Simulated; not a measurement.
**RbScS2: what the settings do to the optical spectrum**

Aim: to see which settings the spectrum of RbScS2 depends on, and what each costs.

Method: DFT, PBE, plane-wave PAW, default files, scalar-relativistic, independent-particle optical response without local fields.

This is a report of a sequence of runs, with most program output left out.

## Step 1: Starting point

Symmetry: R-3m, No. 166, trigonal system. Conventional cell: a = 3.830 Å, b = 3.830 Å, c = 22.656 Å, α = 90.00°, β = 90.00°, γ = 120.00°. Nearest to Rb lie 6 S at 3.25 Å. Nearest to Sc lie 6 S at 2.61 Å. Nearest to S lie 3 Sc at 2.61 Å and 3 Rb at 3.25 Å. Farther neighbours and most contacts between anions are not listed.

## Step 2: Spectrum

The spectrum is a sum over vertical transitions between filled and empty bands at the fixed density, so many empty bands are needed.

File input.yaml:

```yaml
crystal:
  lattice:
    - [1.91495, 1.105596898, 7.552]
    - [-1.91495, 1.105596898, 7.552]
    - [0.0, -2.211193796, 7.552]
  atoms:
    - { symbol: Rb, position: [0.0, 0.0, 0.0] }
    - { symbol: Sc, position: [0.5, 0.5, 0.5] }
    - { symbol: S, position: [0.77189, 0.77189, 0.77189] }
    - { symbol: S, position: [0.22811, 0.22811, 0.22811] }
kpoints:
  mp_grid: { grid: [7, 7, 7] }
scf:
  occupations: { method: fixed }
hamiltonian:
  xc: pbe
  pseudopotentials: { kind: paw }
output:
  optics:
    e_range: [0, 14]
    de: 0.05
    sigma: 0.1
    nscf_kmesh: { grid: [8, 8, 8] }
    bands: { spectra_wanted_up_to: 14 }
```

The run is started by

```
dft run input.yaml --threads 4 --pin off --max-ram 8192MiB --backend cpu --events-out ev --progress --plain --runs-dir out
```

The job ended after 73 s (4 threads of Intel Xeon at 2.50GHz (Skylake/Cascade Lake), shared host; peak memory 1.3 GiB; 4.6 min of CPU time).

Numbers from this step:

| Quantity | Value |
| --- | --- |
| electronic dielectric constant ε∞, mean over x, y and z (by symmetry where fewer were run) | 6.374 |
| absorption onset, first axis (α over 10⁴ cm⁻¹, or the direct gap if that lies higher) | 2.483 eV |
| main peak of Im epsilon, first axis | 2.900 eV |
| photocurrent from vertical transitions in a film 500 nm thick on a perfect mirror (two passes), AM1.5G, no front reflection, all carriers collected | 6.409 mA/cm² |
| least direct gap on the mesh | 2.483 eV |
| bands summed | 47 |
| spectra valid up to | 19.89 eV |
| program's estimate of the k-sum error in Im epsilon | 0.09 % |
| electrons in the f-sum | 25.00 |

Table of Im ε by photon energy; read off at these points:

| photon energy (eV) | E ∥ x or y | E ∥ z |
| --- | --- | --- |
| 2.250 | 4.5e-4 | 1.5e-5 |
| 2.500 | 1.48 | 0.277 |
| 2.750 | 8.82 | 3.33 |
| 2.900 | 11.6 | 4.15 |
| 3.000 | 11.1 | 4.41 |
| 3.250 | 7.47 | 4.03 |
| 3.500 | 3.95 | 3.45 |
| 3.750 | 3.52 | 3.78 |
| 4.000 | 3.90 | 3.39 |
| 4.250 | 6.06 | 3.76 |
| 4.500 | 8.36 | 5.77 |
| 4.550 | 8.55 | 6.51 |
| 4.750 | 8.46 | 9.70 |
| 5.000 | 6.77 | 6.83 |
| 5.250 | 6.51 | 5.56 |
| 5.500 | 6.71 | 5.73 |
| 5.750 | 6.00 | 5.66 |
| 6.000 | 6.73 | 4.43 |
| 6.050 | 6.78 | 4.34 |
| 6.250 | 4.53 | 4.20 |
| 6.500 | 2.34 | 4.56 |
| 6.750 | 2.21 | 4.28 |
| 7.000 | 2.08 | 4.90 |
| 7.250 | 3.68 | 5.64 |
| 7.500 | 5.38 | 7.23 |
| 7.650 | 4.91 | 7.25 |
| 7.750 | 4.36 | 6.99 |
| 8.000 | 2.61 | 6.05 |
| 8.250 | 2.66 | 4.71 |
| 8.500 | 2.89 | 3.87 |
| 8.750 | 3.06 | 2.74 |
| 9.000 | 3.25 | 3.56 |
| 9.100 | 3.38 | 3.30 |
| 9.250 | 3.05 | 2.63 |
| 9.500 | 2.90 | 2.81 |
| 9.750 | 3.15 | 2.94 |
| 10.000 | 2.64 | 2.61 |
| 10.250 | 2.28 | 2.50 |
| 10.500 | 2.17 | 2.47 |
| 10.750 | 2.23 | 2.04 |
| 11.000 | 2.22 | 2.42 |
| 11.250 | 2.32 | 2.47 |
| 11.500 | 2.13 | 2.11 |
| 11.750 | 1.95 | 1.95 |
| 12.000 | 2.05 | 1.92 |
| 12.250 | 2.05 | 1.89 |
| 12.500 | 1.87 | 1.67 |
| 12.750 | 1.91 | 1.48 |
| 13.000 | 1.80 | 1.36 |
| 13.250 | 1.42 | 1.16 |
| 13.500 | 1.19 | 1.22 |
| 13.750 | 1.23 | 1.08 |
| 14.000 | 1.60 | 0.823 |

## Step 3: Scissors of 0.4 eV

A scissors shift moves all empty bands up rigidly, as a cheap stand-in for the quasiparticle correction.

input.yaml: that of step 2 with these lines changed.

```diff
@@ -22,2 +22,3 @@
     sigma: 0.1
+    scissors: 0.4
     nscf_kmesh: { grid: [8, 8, 8] }
```

Wall time 63 s (4 threads); peak memory 1.3 GiB.

Read-outs, printed or worked out from the files:

```
electronic dielectric constant ε∞, mean over x, y and z (by symmetry where fewer were run)                                                          : 5.974
absorption onset, first axis (α over 10⁴ cm⁻¹, or the direct gap if that lies higher)                                                               : 2.883 eV
main peak of Im epsilon, first axis                                                                                                                 : 3.300 eV
photocurrent from vertical transitions in a film 500 nm thick on a perfect mirror (two passes), AM1.5G, no front reflection, all carriers collected : 2.539 mA/cm²
least direct gap on the mesh                                                                                                                        : 2.883 eV
bands summed                                                                                                                                        : 45
spectra valid up to                                                                                                                                 : 18.32 eV
electrons in the f-sum                                                                                                                              : 24.86
```

The Im ε, E ∥ x or y has structure finer than the step of the table below, so its rows give means over 0.5 eV, whole bins alone (the curve runs from 0 to 14 eV). Peaks (eV: height): base run 2.90: 11.6, 4.55: 8.55, 6.05: 6.78, 7.50: 5.38; scissors of 0.4 eV 3.30: 11.6, 4.95: 8.55, 6.45: 6.78, 7.90: 5.38.

The runs together, line E ∥ x or y. The Im ε, E ∥ x or y by photon energy; means over each step:

| photon energy (eV) | base run | scissors of 0.4 eV |
| --- | --- | --- |
| 2.0 | 2.5e-5 | 0 |
| 2.5 | 2.65 | 0.00238 |
| 3.0 | 10.3 | 4.70 |
| 3.5 | 4.47 | 9.56 |
| 4.0 | 4.40 | 3.89 |
| 4.5 | 7.76 | 4.95 |
| 5.0 | 7.03 | 8.14 |
| 5.5 | 6.76 | 6.74 |
| 6.0 | 5.79 | 6.53 |
| 6.5 | 2.81 | 5.50 |
| 7.0 | 2.38 | 2.42 |
| 7.5 | 4.83 | 2.78 |
| 8.0 | 2.95 | 4.80 |
| 8.5 | 2.94 | 2.70 |
| 9.0 | 3.19 | 2.99 |
| 9.5 | 2.99 | 3.16 |
| 10.0 | 2.66 | 3.03 |
| 10.5 | 2.21 | 2.51 |
| 11.0 | 2.27 | 2.20 |
| 11.5 | 2.11 | 2.28 |
| 12.0 | 2.05 | 2.05 |
| 12.5 | 1.91 | 2.06 |
| 13.0 | 1.75 | 1.90 |
| 13.5 | 1.23 | 1.64 |

ε∞ goes from 6.37 to 5.97, the least direct gap goes from 2.48 to 2.88 eV, the onset goes from 2.48 to 2.88 eV and the main peak goes from 2.90 to 3.30 eV, at about the same cost.

## Step 4: Scissors of 0.8 eV

input.yaml: that of step 3 with these lines changed.

```diff
@@ -22,3 +22,3 @@
     sigma: 0.1
-    scissors: 0.4
+    scissors: 0.8
     nscf_kmesh: { grid: [8, 8, 8] }
```

Elapsed: 71 s, on 4 threads; peak memory 1.3 GiB; 4.6 min of CPU time.

Read-outs, printed or worked out from the files:

| Quantity | Value |
| --- | --- |
| electronic dielectric constant ε∞, mean over x, y and z (by symmetry where fewer were run) | 5.639 |
| absorption onset, first axis (α over 10⁴ cm⁻¹, or the direct gap if that lies higher) | 3.283 eV |
| main peak of Im epsilon, first axis | 3.700 eV |
| photocurrent from vertical transitions in a film 500 nm thick on a perfect mirror (two passes), AM1.5G, no front reflection, all carriers collected | 0.8607 mA/cm² |
| least direct gap on the mesh | 3.283 eV |
| bands summed | 44 |
| spectra valid up to | 18.69 eV |
| electrons in the f-sum | 24.78 |

The runs together, line E ∥ x or y. Im ε, E ∥ x or y against photon energy; read off at these points:

| photon energy (eV) | base run | scissors of 0.8 eV |
| --- | --- | --- |
| 2.250 | 4.5e-4 | 0 |
| 2.500 | 1.48 | 0 |
| 2.750 | 8.82 | 0 |
| 2.900 | 11.6 | 0 |
| 3.000 | 11.1 | 2.6e-5 |
| 3.250 | 7.47 | 0.602 |
| 3.500 | 3.95 | 7.13 |
| 3.700 | 3.52 | 11.6 |
| 3.750 | 3.52 | 11.4 |
| 4.000 | 3.90 | 8.65 |
| 4.250 | 6.06 | 4.31 |
| 4.500 | 8.36 | 3.52 |
| 4.550 | 8.55 | 3.52 |
| 4.750 | 8.46 | 3.65 |
| 5.000 | 6.77 | 5.92 |
| 5.250 | 6.51 | 7.86 |
| 5.350 | 6.90 | 8.55 |
| 5.500 | 6.71 | 8.50 |
| 5.750 | 6.00 | 7.09 |
| 6.000 | 6.73 | 6.31 |
| 6.050 | 6.78 | 6.51 |
| 6.250 | 4.53 | 6.74 |
| 6.500 | 2.34 | 6.60 |
| 6.750 | 2.21 | 6.16 |
| 7.000 | 2.08 | 4.92 |
| 7.250 | 3.68 | 2.62 |
| 7.500 | 5.38 | 2.23 |
| 7.750 | 4.36 | 2.00 |
| 8.000 | 2.61 | 3.16 |
| 8.250 | 2.66 | 5.22 |
| 8.500 | 2.89 | 4.66 |
| 8.750 | 3.06 | 2.89 |
| 9.000 | 3.25 | 2.49 |
| 9.100 | 3.38 | 2.80 |
| 9.250 | 3.05 | 2.81 |
| 9.500 | 2.90 | 3.11 |
| 9.750 | 3.15 | 3.16 |
| 10.000 | 2.64 | 3.21 |
| 10.250 | 2.28 | 2.79 |
| 10.500 | 2.17 | 3.22 |
| 10.750 | 2.23 | 2.80 |
| 11.000 | 2.22 | 2.29 |
| 11.250 | 2.32 | 2.21 |
| 11.500 | 2.13 | 2.19 |
| 11.750 | 1.95 | 2.21 |
| 12.000 | 2.05 | 2.34 |
| 12.250 | 2.05 | 2.20 |
| 12.500 | 1.87 | 1.93 |
| 12.750 | 1.91 | 1.99 |
| 13.000 | 1.80 | 2.11 |
| 13.250 | 1.42 | 1.87 |
| 13.500 | 1.19 | 1.91 |
| 13.750 | 1.23 | 1.86 |
| 14.000 | 1.60 | 1.50 |

ε∞ goes from 6.37 to 5.64, the least direct gap goes from 2.48 to 3.28 eV, the onset goes from 2.48 to 3.28 eV and the main peak goes from 2.90 to 3.70 eV, at about the same cost.

## Step 5: Scissors of 1.2 eV

input.yaml: that of step 4 with these lines changed.

```diff
@@ -22,3 +22,3 @@
     sigma: 0.1
-    scissors: 0.8
+    scissors: 1.2
     nscf_kmesh: { grid: [8, 8, 8] }
```

Run time: 65 s. Hardware: 4 threads; peak memory 1.3 GiB; 4.1 min of CPU time.

This step gave:

| Item | Value |
| --- | --- |
| electronic dielectric constant ε∞, mean over x, y and z (by symmetry where fewer were run) | 5.352 |
| absorption onset, first axis (α over 10⁴ cm⁻¹, or the direct gap if that lies higher) | 3.683 eV |
| main peak of Im epsilon, first axis | 4.100 eV |
| photocurrent from vertical transitions in a film 500 nm thick on a perfect mirror (two passes), AM1.5G, no front reflection, all carriers collected | 0.1997 mA/cm² |
| least direct gap on the mesh | 3.683 eV |
| bands summed | 43 |
| spectra valid up to | 18.31 eV |
| electrons in the f-sum | 24.70 |

The Im ε, E ∥ x or y has structure finer than the step of the table below, so its rows give means over 0.5 eV, whole bins alone (the curve runs from 0 to 14 eV). Peaks (eV: height): base run 2.90: 11.6, 4.55: 8.55, 6.05: 6.78, 7.50: 5.38; scissors of 1.2 eV 4.10: 11.6, 5.75: 8.55, 7.25: 6.78, 8.70: 5.38.

The runs together, line E ∥ x or y. Table of Im ε, E ∥ x or y by photon energy; means over each step:

| photon energy (eV) | base run | scissors of 1.2 eV |
| --- | --- | --- |
| 2.0 | 2.5e-5 | 0 |
| 2.5 | 2.65 | 0 |
| 3.0 | 10.3 | 0 |
| 3.5 | 4.47 | 0.369 |
| 4.0 | 4.40 | 8.84 |
| 4.5 | 7.76 | 6.81 |
| 5.0 | 7.03 | 3.64 |
| 5.5 | 6.76 | 6.55 |
| 6.0 | 5.79 | 7.88 |
| 6.5 | 2.81 | 6.60 |
| 7.0 | 2.38 | 6.25 |
| 7.5 | 4.83 | 4.15 |
| 8.0 | 2.95 | 2.14 |
| 8.5 | 2.94 | 4.00 |
| 9.0 | 3.19 | 3.93 |
| 9.5 | 2.99 | 2.67 |
| 10.0 | 2.66 | 3.11 |
| 10.5 | 2.21 | 3.03 |
| 11.0 | 2.27 | 3.00 |
| 11.5 | 2.11 | 2.28 |
| 12.0 | 2.05 | 2.21 |
| 12.5 | 1.91 | 2.26 |
| 13.0 | 1.75 | 1.98 |
| 13.5 | 1.23 | 2.00 |

ε∞ goes from 6.37 to 5.35, the least direct gap goes from 2.48 to 3.68 eV, the onset goes from 2.48 to 3.68 eV and the main peak goes from 2.90 to 4.10 eV, at about the same cost.

## Step 6: Scissors of 1.6 eV

input.yaml: that of step 5 with these lines changed.

```diff
@@ -22,3 +22,3 @@
     sigma: 0.1
-    scissors: 1.2
+    scissors: 1.6
     nscf_kmesh: { grid: [8, 8, 8] }
```

The job ended after 67 s (4 threads; peak memory 1.3 GiB).

Read-outs, printed or worked out from the files:

| Property | Result |
| --- | --- |
| electronic dielectric constant ε∞, mean over x, y and z (by symmetry where fewer were run) | 5.104 |
| absorption onset, first axis (α over 10⁴ cm⁻¹, or the direct gap if that lies higher) | 4.083 eV |
| main peak of Im epsilon, first axis | 4.500 eV |
| least direct gap on the mesh | 4.083 eV |
| spectra valid up to | 18.71 eV |

The Im ε, E ∥ x or y has structure finer than the step of the table below, so its rows give means over 0.5 eV, whole bins alone (the curve runs from 0 to 14 eV). Peaks (eV: height): base run 2.90: 11.6, 4.55: 8.55, 6.05: 6.78, 7.50: 5.38; scissors of 1.6 eV 4.50: 11.6, 6.15: 8.55, 7.65: 6.78, 9.10: 5.38.

The runs together, line E ∥ x or y. The Im ε, E ∥ x or y by photon energy; means over each step:

| photon energy (eV) | base run | scissors of 1.6 eV |
| --- | --- | --- |
| 2.0 | 2.5e-5 | 0 |
| 2.5 | 2.65 | 0 |
| 3.0 | 10.3 | 0 |
| 3.5 | 4.47 | 0 |
| 4.0 | 4.40 | 1.21 |
| 4.5 | 7.76 | 10.0 |
| 5.0 | 7.03 | 5.48 |
| 5.5 | 6.76 | 3.92 |
| 6.0 | 5.79 | 7.24 |
| 6.5 | 2.81 | 7.45 |
| 7.0 | 2.38 | 6.73 |
| 7.5 | 4.83 | 6.10 |
| 8.0 | 2.95 | 3.36 |
| 8.5 | 2.94 | 2.19 |
| 9.0 | 3.19 | 4.54 |
| 9.5 | 2.99 | 3.38 |
| 10.0 | 2.66 | 2.82 |
| 10.5 | 2.21 | 3.17 |
| 11.0 | 2.27 | 2.99 |
| 11.5 | 2.11 | 2.84 |
| 12.0 | 2.05 | 2.23 |
| 12.5 | 1.91 | 2.24 |
| 13.0 | 1.75 | 2.19 |
| 13.5 | 1.23 | 2.02 |

ε∞ goes from 6.37 to 5.10, the least direct gap goes from 2.48 to 4.08 eV, the onset goes from 2.48 to 4.08 eV and the main peak goes from 2.90 to 4.50 eV, at about the same cost.

## Step 7: Scissors of 2 eV

input.yaml: that of step 6 with these lines changed.

```diff
@@ -22,3 +22,3 @@
     sigma: 0.1
-    scissors: 1.6
+    scissors: 2.0
     nscf_kmesh: { grid: [8, 8, 8] }
```

Wall time 64 s (4 threads); peak memory 1.3 GiB.

Read-outs, printed or worked out from the files:

| Quantity | Value |
| --- | --- |
| electronic dielectric constant ε∞, mean over x, y and z (by symmetry where fewer were run) | 4.886 |
| absorption onset, first axis (α over 10⁴ cm⁻¹, or the direct gap if that lies higher) | 4.483 eV |
| main peak of Im epsilon, first axis | 4.900 eV |
| least direct gap on the mesh | 4.483 eV |
| bands summed | 42 |
| spectra valid up to | 17.41 eV |
| electrons in the f-sum | 24.60 |

The Im ε, E ∥ x or y has structure finer than the step of the table below, so its rows give means over 0.5 eV, whole bins alone (the curve runs from 0 to 14 eV). Peaks (eV: height): base run 2.90: 11.6, 4.55: 8.55, 6.05: 6.78, 7.50: 5.38; scissors of 2 eV 4.90: 11.6, 6.55: 8.55, 8.05: 6.78, 9.50: 5.38.

The runs together, line E ∥ x or y. The Im ε, E ∥ x or y by photon energy; means over each step:

| photon energy (eV) | base run | scissors of 2 eV |
| --- | --- | --- |
| 2.0 | 2.5e-5 | 0 |
| 2.5 | 2.65 | 0 |
| 3.0 | 10.3 | 0 |
| 3.5 | 4.47 | 0 |
| 4.0 | 4.40 | 2.5e-5 |
| 4.5 | 7.76 | 2.65 |
| 5.0 | 7.03 | 10.3 |
| 5.5 | 6.76 | 4.47 |
| 6.0 | 5.79 | 4.40 |
| 6.5 | 2.81 | 7.76 |
| 7.0 | 2.38 | 7.03 |
| 7.5 | 4.83 | 6.76 |
| 8.0 | 2.95 | 5.79 |
| 8.5 | 2.94 | 2.81 |
| 9.0 | 3.19 | 2.38 |
| 9.5 | 2.99 | 4.83 |
| 10.0 | 2.66 | 2.95 |
| 10.5 | 2.21 | 2.94 |
| 11.0 | 2.27 | 3.19 |
| 11.5 | 2.11 | 2.99 |
| 12.0 | 2.05 | 2.66 |
| 12.5 | 1.91 | 2.21 |
| 13.0 | 1.75 | 2.27 |
| 13.5 | 1.23 | 2.11 |

ε∞ goes from 6.37 to 4.89, the least direct gap goes from 2.48 to 4.48 eV, the onset goes from 2.48 to 4.48 eV and the main peak goes from 2.90 to 4.90 eV, at about the same cost.

## Step 8: The ladder

Times are for 4 threads of Intel Xeon at 2.50GHz (Skylake/Cascade Lake), shared host. The series side by side:

| no. | run | absorption onset, first axis (α over 10⁴ cm⁻¹, or the direct gap if that lies higher) (eV) | electronic dielectric constant ε∞, mean over x, y and z (by symmetry where fewer were run) | main peak of Im epsilon, first axis (eV) | time | memory (GiB) |
| --- | --- | --- | --- | --- | --- | --- |
| 1 | spectrum | 2.483 | 6.374 | 2.900 | 73 s | 1.3 |
| 2 | scissors of 0.4 eV | 2.883 | 5.974 | 3.300 | 63 s | 1.3 |
| 3 | scissors of 0.8 eV | 3.283 | 5.639 | 3.700 | 71 s | 1.3 |
| 4 | scissors of 1.2 eV | 3.683 | 5.352 | 4.100 | 65 s | 1.3 |
| 5 | scissors of 1.6 eV | 4.083 | 5.104 | 4.500 | 67 s | 1.3 |
| 6 | scissors of 2 eV | 4.483 | 4.886 | 4.900 | 64 s | 1.3 |

## Step 9: Results

| Property | Result |
| --- | --- |
| electronic dielectric constant ε∞, mean over x, y and z (by symmetry where fewer were run) (independent particles) | 6.37 |
| absorption onset, first axis (α over 10⁴ cm⁻¹, or the direct gap if that lies higher) | 2.48 eV |
| main peak of Im epsilon, first axis | 2.90 eV |
| photocurrent from vertical transitions in a film 500 nm thick on a perfect mirror (two passes), AM1.5G, no front reflection, all carriers collected | 6.41 mA/cm² |

What this shows: ε∞ moves most in “scissors of 2 eV” (-23 %), “scissors of 1.6 eV” (-20 %) and “scissors of 1.2 eV” (-16 %). Lines 0.1 eV wide carry a tail of absorption under the direct gap, past the threshold already at 2.41 eV. Across the runs of step 8 the absorption onset, first axis (α over 10⁴ cm⁻¹, or the direct gap if that lies higher) runs from 2.48 eV (spectrum) to 4.48 eV (scissors of 2 eV). Excitons and phonon-assisted transitions are missing, and so are local fields; PBE gaps are as a rule too small, which pulls the onset down and ε∞ up. In the base run ε includes the program's bounded estimate of what the bands above those summed add.

[Logs are printed without paths, hosts, clocks, repeated set-up lines and the standing remarks that a program may print on its own settings, such as how far it seeks lower states.]

[Hosts, paths, dates, database ids (printed as entryN), source tags and the programs' standing remarks are cut or masked in the printed files.]
